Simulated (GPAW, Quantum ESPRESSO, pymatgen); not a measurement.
# SnSe2: relaxed cells against the measured structure, part 2 of 2

A determination of SnSe2 (doi:10.1016/0925-8388(92)90566-r, 1992; from the Crystallography Open Database) has the symmetry P-3m1 by its coordinates and, in the standard setting, a = 3.8110 Å, c = 6.1360 Å; the temperature isn't stated. Of 3 other database entries left by a screen for date, conditions and known doubts (one for each paper, copies merged, outliers from papers on other subjects dropped), 3 agree within 0.3 % on the edges; their volumes differ by -0.3 to +0.1 %. An edge of 3.811 Å at 300 K is reported in arxiv:1803.05430. The calculations give a static lattice, without the thermal and zero-point expansion that the measured cell holds, so a cell somewhat smaller than measured can be the better one. The base settings aren't converged: a higher cutoff moves the PBE volume by -2.9 %. How near does each level of theory come, and at what cost?

Plane-wave DFT relaxations.

So far, conv a (Å): step 2 (PBE, the base run (Quantum ESPRESSO, GBRV 1.5 ultrasoft)) 3.88; step 3 (PBEsol) 3.82; step 4 (LDA) 3.81; step 5 (vdW-DF-cx) 3.83.

### 6. PBE, fixed cell

Level of this step: DFT, PBE, plane waves, GBRV 1.5 ultrasoft potentials, scalar-relativistic, no spin, ions relaxed in the starting cell, no thermal or zero-point expansion (Quantum ESPRESSO).

Holding the measured cell shows how hard the functional pushes on it, and relaxing the atoms shows whether the given positions are at rest.

Input file pw.in:

```
&control
  calculation = 'relax'
  pseudo_dir = './'
  outdir = './tmp'
  disk_io = 'none'
  tstress = .true.
  tprnfor = .true.
  forc_conv_thr = 3.89e-04
  etot_conv_thr = 1.0e-4
  nstep = 60
/
&system
  ibrav = 0
  nat = 3
  ntyp = 2
  ecutwfc = 40
  ecutrho = 240
  occupations = 'smearing'
  smearing = 'fd'
  degauss = 0.00367
/
&electrons
  conv_thr = 1.5e-08
  mixing_beta = 0.4
  electron_maxstep = 120
/
&ions
/
ATOMIC_SPECIES
  Sn 118.710 sn_pbe_v1.4.uspp.F.UPF
  Se 78.971 se_pbe_v1.uspp.F.UPF
CELL_PARAMETERS angstrom
  3.81100000 0.00000000 0.00000000
  -1.90550000 3.30042281 0.00000000
  0.00000000 0.00000000 6.13600000
ATOMIC_POSITIONS crystal
  Sn 0.00000000 0.00000000 0.00000000
  Se 0.33333333 0.66666667 0.24900000
  Se 0.66666667 0.33333333 0.75100000
K_POINTS automatic
  8 8 5 0 0 0
```

The run is started by

```
> OMP_NUM_THREADS=1 mpirun -n 4 pw.x -nk 4 -in pw.in > pw.x.log
```

What it wrote:

```text
[banner, memory and clock lines left out]
Program PWSCF v.7.5 starts

          URL

     Message from routine setup:
     using ibrav=0 with symmetry is DISCOURAGED, use correct ibrav instead

     G-vector sticks info

     bravais-lattice index     =            0
     lattice parameter (alat)  =       7.2017  a.u.
     unit-cell volume          =     520.8234 (a.u.)^3
     number of atoms/cell      =            3
[...]
End of BFGS Geometry Optimization

     Final energy             =    -246.5132459004 Ry

     File ./tmp/pwscf.bfgs deleted, as requested
Begin final coordinates

ATOMIC_POSITIONS (crystal)
[...]
Se               0.3333333300        0.6666666700        0.2615441950
Se               0.6666666700        0.3333333300        0.7384558050
End final coordinates

     Message from routine punch:
     Nothing written, as per user request (disk_io='none')

     [... timings left out ...]
[key lines of the parts left out:]
!    total energy              =    -246.51324590 Ry
the Fermi energy is     7.0103 ev
convergence has been achieved in   4 iterations
```

Elapsed: 36 s, on 4 MPI ranks of Arm Neoverse V1, shared host; peak memory 0.39 GiB.

Fixed cell: the pressure is +2.6 GPa, so this level wants a larger cell; atoms move by 0.077 Å at most.

### 7. rev-vdW-DF2

rev-vdW-DF2 pairs the second vdW-DF kernel with a softer exchange; it runs on the PBE potentials.

Changes to pw.in since step 6:

```diff
@@ -1,3 +1,3 @@
 &control
-  calculation = 'relax'
+  calculation = 'vc-relax'
   pseudo_dir = './'
@@ -20,2 +20,3 @@
   degauss = 0.00367
+  input_dft = 'vdw-df2-b86r'
 /
@@ -27,2 +28,5 @@
 &ions
+/
+&cell
+  press_conv_thr = 0.15
 /
```

What it wrote:

```text
[banner, memory and clock lines left out]
Program PWSCF v.7.5 starts

          URL

     IMPORTANT: XC functional enforced from input :
     Exchange-correlation= VDW-DF2-B86R
                           (   1   4  26   0   2   0   0)
     Any further DFT definition will be discarded
     Please, verify this is what you really want

     Message from routine setup:
     using ibrav=0 with symmetry is DISCOURAGED, use correct ibrav instead

[...]
-0.00000000  -0.00000000   0.00000008           -0.00       -0.00        0.01

     Message from routine punch:
     Nothing written, as per user request (disk_io='none')

     [... timings left out ...]
Note: The following floating-point exceptions are signalling: IEEE_UNDERFLOW_FLAG
Note: The following floating-point exceptions are signalling: IEEE_UNDERFLOW_FLAG
Note: The following floating-point exceptions are signalling: IEEE_UNDERFLOW_FLAG
Note: The following floating-point exceptions are signalling: IEEE_UNDERFLOW_FLAG
[key lines of the parts left out:]
!    total energy              =    -246.35265214 Ry
the Fermi energy is     6.5366 ev
convergence has been achieved in  12 iterations
```

Wall time 2.2 min (4 MPI ranks); peak memory 0.61 GiB.

Conventional cell: a = 3.8671 Å (+1.47 %), c = 6.1268 Å (-0.15 %); volume 26.449 Å³ an atom.

rev-vdW-DF2: volume error +2.8 %, against +10.1 % for PBE; the edges move by 6.12 % at most.

### 8. PBE (GPAW)

Another program, GPAW, with other potentials tests how much of the PBE result belongs to the implementation.

An ASE script drives it: GPAW 26.7.0, plane waves to 700 eV, k-mesh 8×8×5, Fermi–Dirac 0.05 eV, symmetry fixed, BFGS on atoms and cell to 0.01 eV/Å.

The run is started by

```
> OMP_NUM_THREADS=1 mpirun -n 4 gpaw python run.py > run.log
```

What it wrote:

```text
Step     Time          Energy          fmax
BFGS:    0 --:--:--      -11.968830        1.020304
BFGS:    1 --:--:--      -12.010696        0.767527
BFGS:    2 --:--:--      -12.061226        0.125711
[...]
BFGS:   14 --:--:--      -12.084895        0.018783
BFGS:   15 --:--:--      -12.085059        0.005692
converged: True
cell: [  3.868     3.868     6.97128  90.       90.      120.     ]
pressure (GPa): -0.006
```

Conventional cell: a = 3.8680 Å (+1.50 %), c = 6.9713 Å (+13.61 %); volume 30.109 Å³ an atom.

PBE (GPAW): volume error +17.0 %, against +10.1 % for PBE; the edges move by 6.82 % at most; the base run's own cutoff isn't converged, which accounts for part at most of it.

### 9. PBE-D3(BJ)

A dispersion term is added to PBE, to see how much it pulls the cell in.

Changes to pw.in since step 7:

```diff
@@ -20,3 +20,5 @@
   degauss = 0.00367
-  input_dft = 'vdw-df2-b86r'
+  vdw_corr = 'dft-d3'
+  dftd3_version = 4
+  dftd3_threebody = .false.
 /
```

The run is started by

```
> OMP_NUM_THREADS=1 mpirun -n 4 pw.x -nk 4 -in pw.in > pw.x.log
```

What it wrote:

```text
[banner, memory and clock lines left out]
Program PWSCF v.7.5 starts

          URL

     Message from routine setup:
     using ibrav=0 with symmetry is DISCOURAGED, use correct ibrav instead

     G-vector sticks info

     bravais-lattice index     =            0
     lattice parameter (alat)  =       7.2017  a.u.
     unit-cell volume          =     520.8234 (a.u.)^3
     number of atoms/cell      =            3
[...]
Computing stress (Cartesian axis) and pressure

          total   stress  (Ry/bohr**3)                   (kbar)     P=        0.34
[...]
-0.00000000  -0.00000007  -0.00000000           -0.00       -0.01       -0.00
  -0.00000000  -0.00000000   0.00000699           -0.00       -0.00        1.03

     Message from routine punch:
     Nothing written, as per user request (disk_io='none')

     [... timings left out ...]
Note: The following floating-point exceptions are signalling: IEEE_UNDERFLOW_FLAG
[key lines of the parts left out:]
!    total energy              =    -246.59329039 Ry
the Fermi energy is     7.2286 ev
convergence has been achieved in  10 iterations
```

Elapsed: 1.7 min, on 4 MPI ranks; peak memory 0.44 GiB.

Conventional cell: a = 3.8428 Å (+0.83 %), c = 5.9703 Å (-2.70 %); volume 25.450 Å³ an atom.

PBE-D3(BJ): volume error -1.1 %, against +10.1 % for PBE; the edges move by 8.52 % at most.

### 10. All runs together

```
        run  Δa (%)  Δc (%)     c/a  ΔV (%)  largest atom shift from the start (Å)  wall time
        PBE   +1.73   +6.36  1.6833   +10.1                                  0.033    1.7 min
     PBEsol   +0.22   -0.14  1.6043    +0.3                                  0.061    1.9 min
        LDA   -0.06   -5.56  1.5213    -5.7                                  0.131    1.7 min
  vdW-DF-cx   +0.61   -1.29  1.5797    -0.1                                  0.086    2.5 min
rev-vdW-DF2   +1.47   -0.15  1.5843    +2.8                                  0.072    2.2 min
 PBE (GPAW)   +1.50  +13.61  1.8023   +17.0                                  0.143          –
 PBE-D3(BJ)   +0.83   -2.70  1.5536    -1.1                                  0.105    1.7 min
```

The measured c/a is 1.6101. Shifts are changes of fractional coordinates times the final cell. Quantum ESPRESSO times are on 4 MPI ranks of Arm Neoverse V1, shared host.

### 11. Outcome

| Property | Result |
| --- | --- |
| measured volume | 25.726 Å³ an atom |
| range over the levels shown, base settings | -5.7 to +10.1 % |
| a, vdW-DF-cx | 3.8343 Å (measured 3.8110 Å) |
| c, vdW-DF-cx | 6.0572 Å (measured 6.1360 Å) |

**Reading.** Among the levels shown here at base settings, second runs of a level in another program or with other potentials apart, nearest the measured volume is vdW-DF-cx (-0.1 %) and furthest PBE (+10.1 %). Thermal and zero-point motion add to the measured volume, from a few tenths of a percent in stiff or open networks to a few percent in soft salts, soft metals and crystals of the lightest elements, and a static lattice lacks it, so the fair target lies somewhat below the measured value, by an amount that wasn't calculated. The other entries differ from the reference by up to 0.3 % in volume. The order among levels that lie close together is therefore not settled, and convergence was looked at for the base level at most. LDA and PBE bracket the measured volume, as they mostly do. Dispersion changes the volume by -11.2 points in PBE-D3(BJ). PBE (GPAW) lands +7.0 points from the PBE run in Quantum ESPRESSO (single edges by up to 7.2 %); the base run's own cutoff isn't converged, which accounts for part at most of it. The error isn't isotropic: the best volume hides -1.3 % on c and +0.6 % on a. The c edge, +6.4 % in PBE, looks held by weak forces. There a level without dispersion stops on a nearly flat energy surface, and one that lands near the measurement does so by cancelling errors. The levels differ most on c (a spread of 11.9 points, against 1.8 on a), the soft direction of this structure. A further PBE run with a higher cutoff moved an edge by 2.29 % and the volume by -2.9 %, so the base settings aren't converged to better than that, and agreement or rank within it isn't safe. The structure is made of layers or chains that weak forces hold together. Along that direction a level without dispersion stops on a nearly flat energy surface, so its cell there is poorly defined and sensitive to settings. Among the Quantum ESPRESSO levels shown, wall times run from 1.7 min (LDA) to 2.5 min (vdW-DF-cx); they depend on the number of relaxation steps and on a shared host as well as on the functional. The series held 11 more runs that this account leaves out, of which 2 used unsound settings on purpose. Further levels at base settings are among them, so «nearest», «furthest» and the ranges hold for the levels shown alone.

[Logs are printed without paths, hosts, clocks, repeated set-up lines and the standing remarks that a program may print on its own settings, such as how far it seeks lower states.]

[Hosts, paths, dates, database ids (printed as entryN), source tags and the programs' standing remarks are cut or masked in the printed files.]

[Quantum ESPRESSO's closing line is left out.]
